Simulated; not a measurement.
# Second-order optical response of CdS (Hawleyite)

How strongly does CdS (Hawleyite) double the frequency of light?

Calculated with an electronic-structure code; DFT, PBE, plane-wave PAW, default files, scalar-relativistic, independent-particle optical response without local fields.

Most raw output is cut from this account.

## 1. The starting structure

Symmetry: F-43m, No. 216, cubic system. The conventional cell has a = 5.833 Å, b = 5.833 Å, c = 5.833 Å, α = 90.00°, β = 90.00°, γ = 90.00°. Nearest to Cd lie 4 S at 2.53 Å. S has 4 Cd at 2.53 Å nearest. Farther neighbours and most contacts between anions are not listed.

Structure file:

```cif
data_structure
_symmetry_space_group_name_H-M 'P 1'
_symmetry_Int_Tables_number 1
_cell_length_a 4.1246
_cell_length_b 4.1246
_cell_length_c 4.1246
_cell_angle_alpha 60.000
_cell_angle_beta 60.000
_cell_angle_gamma 60.000
_cell_volume 49.62
loop_
_atom_site_label
_atom_site_type_symbol
_atom_site_fract_x
_atom_site_fract_y
_atom_site_fract_z
_atom_site_occupancy
Cd1 Cd 0.00000 0.00000 0.00000 1
S2 S 0.75000 0.75000 0.75000 1
```

## 2. Ground state and bands

First the ground state: is it a metal or has it a gap?

This step: DFT, PBE, plane-wave PAW, default files, scalar-relativistic, ground state.

Input file input.yaml:

```yaml
crystal:
  lattice:
    - [0.0, 2.9165, 2.9165]
    - [2.9165, 0.0, 2.9165]
    - [2.9165, 2.9165, 0.0]
  atoms:
    - { symbol: Cd, position: [0.0, 0.0, 0.0] }
    - { symbol: S, position: [0.75, 0.75, 0.75] }
kpoints:
  mp_grid: { grid: [7, 7, 7] }
  band_path:
    path:
      - [[0.0, 0.0, 0.0], [0.5, 0.0, 0.5], [0.5, 0.25, 0.75], [0.375, 0.375, 0.75], [0.0, 0.0, 0.0], [0.5, 0.5, 0.5], [0.625, 0.25, 0.625], [0.5, 0.25, 0.75], [0.5, 0.5, 0.5], [0.375, 0.375, 0.75]]
      - [[0.625, 0.25, 0.625], [0.5, 0.0, 0.5]]
    npoints: 6
scf:
  occupations: { method: fermi_dirac, width: 0.05 }
  n_extra_bands: 6
hamiltonian:
  xc: pbe
  pseudopotentials: { kind: paw }
output:
  forces: true
  stress: true
  populations: true
  write_bands: true
  write_density: true
  write_potential: true
  elf: true
  volumetric_format: npy
```

Run with:

```bash
> dft run input.yaml --threads 4 --pin off --max-ram 8192MiB --backend cpu --events-out ev --progress --plain --runs-dir out
```

The job ended after 0.63 s (4 threads of Intel Xeon 6975P-C (Granite Rapids), shared host; peak memory 0.47 GiB; 2 s of CPU time).

Numbers from this step:

- free energy: -9157.8073 eV
- Fermi energy: 7.517 eV
- gap by band count: 1.145 eV
- electrons: 26
- symmetry operations: 24
- pressure: 2.850 GPa
- volume: 49.62 Å³
- gap on the path: 1.145 eV
- least direct gap on the path: 1.145 eV

There is a gap, 1.15 eV on the path. The cell is left with a pressure of 2.8 GPa, as it stands unrelaxed at this level.

## 3. Spectrum

The spectrum is a sum over vertical transitions between filled and empty bands at the fixed density, so many empty bands are needed.

This step: DFT, PBE, plane-wave PAW, default files, scalar-relativistic, independent-particle optical response without local fields.

input.yaml, the sections that differ from step 2:

```yaml
kpoints:
  mp_grid: { grid: [7, 7, 7] }
scf:
  occupations: { method: fixed }
output:
  optics:
    e_range: [0, 20]
    de: 0.05
    sigma: 0.15
    nscf_kmesh: { grid: [8, 8, 8] }
    bands: { spectra_wanted_up_to: 20 }
# crystal, hamiltonian: as in step 2
```

Run time: 3.9 s. Hardware: 4 threads; peak memory 0.79 GiB.

Numbers from this step:

```
electronic dielectric constant ε∞, mean over x, y and z (by symmetry where fewer were run)                                                          : 6.512
absorption onset, first axis (α over 10⁴ cm⁻¹, or the direct gap if that lies higher)                                                               : 1.183 eV
main peak of Im epsilon, first axis                                                                                                                 : 5.729 eV
photocurrent from vertical transitions in a film 500 nm thick on a perfect mirror (two passes), AM1.5G, no front reflection, all carriers collected : 40.04 mA/cm²
least direct gap on the mesh                                                                                                                        : 1.145 eV
bands summed                                                                                                                                        : 38
spectra valid up to                                                                                                                                 : 31.74 eV
program's estimate of the k-sum error in Im epsilon                                                                                                 : 0.12 %
electrons in the f-sum                                                                                                                              : 13.41
```

The Im ε, any direction has structure finer than the step of the table below, so its rows give means over 0.5 eV, whole bins alone (the curve runs from 0 to 20 eV). Peaks (eV: height): 3.90: 5.61, 5.75: 9.82, 7.00: 8.40.

Im ε, any direction against photon energy; means over each step:

| photon energy (eV) | Im ε, any direction |
| --- | --- |
| 0.5 | 0 |
| 1.0 | 0.157 |
| 1.5 | 1.17 |
| 2.0 | 1.57 |
| 2.5 | 1.83 |
| 3.0 | 2.25 |
| 3.5 | 3.51 |
| 4.0 | 5.33 |
| 4.5 | 4.55 |
| 5.0 | 4.38 |
| 5.5 | 7.61 |
| 6.0 | 8.78 |
| 6.5 | 6.86 |
| 7.0 | 7.57 |
| 7.5 | 7.67 |
| 8.0 | 6.43 |
| 8.5 | 3.70 |
| 9.0 | 2.53 |
| 9.5 | 1.98 |
| 10.0 | 1.61 |
| 10.5 | 1.67 |
| 11.0 | 1.66 |
| 11.5 | 1.75 |
| 12.0 | 1.23 |
| 12.5 | 1.18 |
| 13.0 | 0.911 |
| 13.5 | 0.799 |
| 14.0 | 1.02 |
| 14.5 | 1.09 |
| 15.0 | 0.714 |
| 15.5 | 0.622 |
| 16.0 | 0.638 |
| 16.5 | 0.531 |
| 17.0 | 0.515 |
| 17.5 | 0.558 |
| 18.0 | 0.385 |
| 18.5 | 0.323 |
| 19.0 | 0.466 |
| 19.5 | 0.648 |

## 4. Second-order susceptibility

The static χ(2) follows from first-order wave functions by the 2n+1 theorem, local fields included.

This step: DFT, PBE, plane-wave PAW, default files, scalar-relativistic, static second-order response by perturbation theory.

input.yaml, the sections that differ from step 3:

```yaml
dielectric:
  raman: true
# crystal, kpoints, scf, hamiltonian: as in step 3
# output: removed
```

The job ended after 40 s (4 threads; peak memory 1.2 GiB; 2.5 min of CPU time).

This step gave:

```
largest chi(2) component at low energy : 41.45 pm/V
```

Static second-order susceptibility; symmetry ties some of these components together. Chi2, by row:

| component | χ(2) (pm/V) | d (pm/V) |
| --- | --- | --- |
| xyz | -41.45 | -20.73 |

## 5. Outcome

```yaml
gap_on_the_path: 1.15 eV
least_direct_gap_on_the_path: 1.15 eV
electronic_dielectric_constant_eps_infinity_mean_over_x_y_and_z_by_symmetry_where_fewer_were_run_independent_particles: 6.51
absorption_onset_first_axis_alpha_over_1e4_cm_minus1_or_the_direct_gap_if_that_lies_higher: 1.18 eV
main_peak_of_im_epsilon_first_axis: 5.73 eV
photocurrent_from_vertical_transitions_in_a_film_500_nm_thick_on_a_perfect_mirror_two_passes_am1p5g_no_front_reflection_all_carriers_collected: 40.0 mA/cm²
largest_chi_2_component_at_low_energy_second_order_susceptibility: 41.5 pm/V
```

**Reading.** The largest component at low energy is 41.5 pm/V. In the base spectrum excitons and phonon-assisted transitions are missing, and so are local fields; PBE gaps are as a rule too small, which pulls the onset down and ε∞ up. In the base run ε includes the program's bounded estimate of what the bands above those summed add.

[Logs are printed without paths, hosts, clocks, repeated set-up lines and the standing remarks that a program may print on its own settings, such as how far it seeks lower states.]

[Hosts, paths, dates, database ids (printed as entryN), source tags and the programs' standing remarks are cut or masked in the printed files.]
